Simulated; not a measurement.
# CdS (Hawleyite): optical spectrum from first principles, part 2 of 2

What colour and refractive index does CdS (Hawleyite) have at this level of theory?

DFT, PBE, plane-wave PAW, default files, scalar-relativistic, independent-particle optical response without local fields.

So far, electronic dielectric constant ε∞, mean over x, y and z (by symmetry where fewer were run): step 3 (spectrum) 6.51.

## 4. Static response with local fields

A static field by perturbation theory: the induced potential is included, and the Born charges come with it.

This step: DFT, PBE, plane-wave PAW, default files, scalar-relativistic, static field response by perturbation theory with local fields.

input.yaml reads:

```yaml
crystal:
  lattice:
    - [0.0, 2.9165, 2.9165]
    - [2.9165, 0.0, 2.9165]
    - [2.9165, 2.9165, 0.0]
  atoms:
    - { symbol: Cd, position: [0.0, 0.0, 0.0] }
    - { symbol: S, position: [0.75, 0.75, 0.75] }
kpoints:
  mp_grid: { grid: [7, 7, 7] }
scf:
  occupations: { method: fixed }
hamiltonian:
  xc: pbe
  pseudopotentials: { kind: paw }
dielectric: {}
```

Launch:

```sh
$ dft run input.yaml --threads 4 --pin off --max-ram 8192MiB --backend cpu --events-out ev --progress --plain --runs-dir out
```

Numbers of over 12 decimals in the logs are rounded to 6 here.

Output:

```text
[...]
Crystal: 2 atoms, lattice volume = 49.615 Å³
Basis set: ecut = 420 eV, 941 PW (Γ), exchange–correlation on 60×60×60 points (8 copies of the dense FFT grid, shifted against one another)
Bands: 17, of which v1, the nominal top of the filled ones, is band 13 counted from 1 (12 counted from 0)
Symmetry: 24 space group operations
k-points: 64 of 343 (irreducible under 4 space group operations, time reversal used)
[...]
SCF iter   1: F=—  HF=-9157.806571 eV  |F-HF|=—  |Δ(HF+E_count)|=         —  Δρ=5.83e-4  dr2=2.03e-4  ethr=1.77e-3  ⟨swp⟩=4.9  Hψ=4681  notcnv=0  defer=124
[...]
SCF iter   7: F=-9157.807298 eV  HF=-9157.807298 eV  |F-HF|=1.20e-10  |Δ(HF+E_count)|=   3.66e-9  Δρ=2.41e-7  dr2=2.44e-11  ethr=1.00e-12  ⟨swp⟩=4.1  Hψ=4417  notcnv=0
SCF 1 converged in 7 iterations: F = -9157.807298 eV  dr2 = 2.44e-11
[...]
DFPT response loops at Γ: preconditioner auto → none (the input reference at scf.mixing.eps_inf says where Resta's filter doesn't serve); β = 0.50; Broyden in place of MSR1
── the response to a field inside a basis, on 10×10×10 k-points: an SCF that follows is theirs, and a resumed run solves both again ──
Bands: 14, of which v1, the nominal top of the filled ones, is band 13 counted from 1 (12 counted from 0)
k-points: 110
[...]
Eigensolver: Dense (110 Hₖ)
SCF iter   1: F=—  HF=-9157.806101 eV  |F-HF|=—  |Δ(HF+E_count)|=         —  Δρ=3.25e-4  dr2=9.65e-6  ethr=1.00e-1
[...]
SCF iter   4: F=-9157.806108 eV  HF=-9157.806108 eV  |F-HF|=1.36e-8  |Δ(HF+E_count)|=   1.49e-7  Δρ=9.59e-6  dr2=3.19e-8  ethr=1.13e-9
SCF 1 converged in 4 iterations: F = -9157.806108 eV  dr2 = 3.19e-8
[...]
SCF converged after 7 iterations
Free energy (F): -9157.807298 eV
[...]
Internal energy: -9157.807298 eV  (E = F + TS)
E sigma→0 (E₀):  -9157.807298 eV
Fermi energy:    6.910642 eV
[...]
--- Band table (eV; the first three rows and the last of 64) ---
  k-point 0: bands = [... 9 lower, -0.3308, 6.9106, 6.9106, 6.9106, 8.0558, 13.4361, 13.4361, 13.4361]
  k-point 1: bands = [... 9 lower, -0.3318, 5.6837, 6.7552, 6.7552, 9.0364, 13.1356, 13.6836, 13.6836]
  k-point 2: bands = [... 9 lower, -0.3220, 4.0162, 6.4328, 6.4328, 9.8045, 13.3372, 13.9740, 13.9740]
  k-point 63: bands = [... 9 lower, 0.0787, 3.1620, 4.5833, 5.9193, 11.3943, 12.8426, 14.1074, 14.8616]
--- Dielectric response (ions clamped): 3 representative field directions + reference, inside a basis on a mesh of 1000 k-points (Σ response iterations 15) ---
  ε∞ (high-frequency dielectric tensor):
        6.150542    -0.000000    -0.000000
       -0.000000     6.150542     0.000000
       -0.000000     0.000000     6.150542
  Born effective charges Z* (e; rows j = field, columns β = displacement):
    site 0:
         2.17479   -0.00000    0.00000
        -0.00000    2.17479    0.00000
         0.00000    0.00000    2.17479
    site 1:
        -2.17479    0.00000   -0.00000
         0.00000   -2.17479   -0.00000
        -0.00000   -0.00000   -2.17479
  Z* charge neutrality: 3.524e-4 e pre-enforcement
  solved inside a basis spanned on kpoints, on 10×10×10 k-points transformed towards the longest dipole: ε∞ is read to err by 1.6e-2, Z* by 2.1e-2 e (field_mesh: kpoints solves on kpoints); Z* is corrected for what the basis lacks
```

Run time: 11 s. Hardware: 4 threads of Arm Neoverse V2, shared host; peak memory 0.59 GiB.

Numbers from this step:

* electronic dielectric constant ε∞, mean over x, y and z (by symmetry where fewer were run): 6.151

ε∞ with local fields:

```
6.15 0.00 0.00
0.00 6.15 0.00
0.00 0.00 6.15
```

Diagonal elements. Born, by row:

| atom | Z*xx (e) | Z*yy (e) | Z*zz (e) |
| --- | --- | --- | --- |
| Cd1 | 2.175 | 2.175 | 2.175 |
| S2 | -2.175 | -2.175 | -2.175 |

Mean Born charges are Cd +2.17 and S -2.17, against formal valences of +2 and -2. The largest lies a little above its ionic value.

## 5. Outcome

```
gap on the path                                                                                                                                     : 1.15 eV
least direct gap on the path                                                                                                                        : 1.15 eV
electronic dielectric constant ε∞, mean over x, y and z (by symmetry where fewer were run) (independent particles)                                  : 6.51
absorption onset, first axis (α over 10⁴ cm⁻¹, or the direct gap if that lies higher)                                                               : 1.19 eV
main peak of Im epsilon, first axis                                                                                                                 : 5.72 eV
centre of weight of the strongest loss peak in the window, first axis                                                                               : 15.9 eV
photocurrent from vertical transitions in a film 500 nm thick on a perfect mirror (two passes), AM1.5G, no front reflection, all carriers collected : 40.1 mA/cm²
electronic dielectric constant ε∞, mean over x, y and z (by symmetry where fewer were run) (static response with local fields)                      : 6.15
```

What this shows: At this level (PBE, independent particles) CdS has ε∞ = 6.51 (6.15 with local fields) and n = 2.61 at 1550 nm; absorption sets in near 1.2 eV, and Im ε peaks at 5.7 eV. The gap on the path is direct, 1.15 eV. The absorption coefficient passes 10⁴ cm⁻¹ at 1.19 eV, in the infrared, so it absorbs across the visible. The strongest loss structure up to 22 eV has its centre of weight at 15.9 eV; a free-electron gas of the 14.2 electrons in the f-sum would put its plasmon at 19.9 eV. Distinct maxima of Im ε, read by a parabola through the highest points, lie at 3.86 eV (5.8), 5.72 eV (10), 7.00 eV (9.1) and 7.65 eV (8.5). The f-sum over the summed bands holds 14.2 of the cell's 26 electrons outside the frozen cores, 10 of which lie in bands more than 12 eV below the Fermi level, whose transitions come at higher energies. Up to 22 eV the strength has a mean oscillator energy of 6.7 eV, close to the main peak. A polished face would reflect 21 % of daylight and look grey (CIE x = 0.310, y = 0.325 under D65). With local fields and the functional's kernel the static response is 6.15 against 6.51 for independent particles (-5 %). In the base spectrum excitons and phonon-assisted transitions are missing, and so are local fields; PBE gaps are as a rule too small, which pulls the onset down and ε∞ up. In the base run ε includes the program's bounded estimate of what the bands above those summed add.

[Logs are printed without paths, hosts, clocks, repeated set-up lines and the standing remarks that a program may print on its own settings, such as how far it seeks lower states.]

[Hosts, paths, dates, database ids (printed as entryN), source tags and the programs' standing remarks are cut or masked in the printed files.]
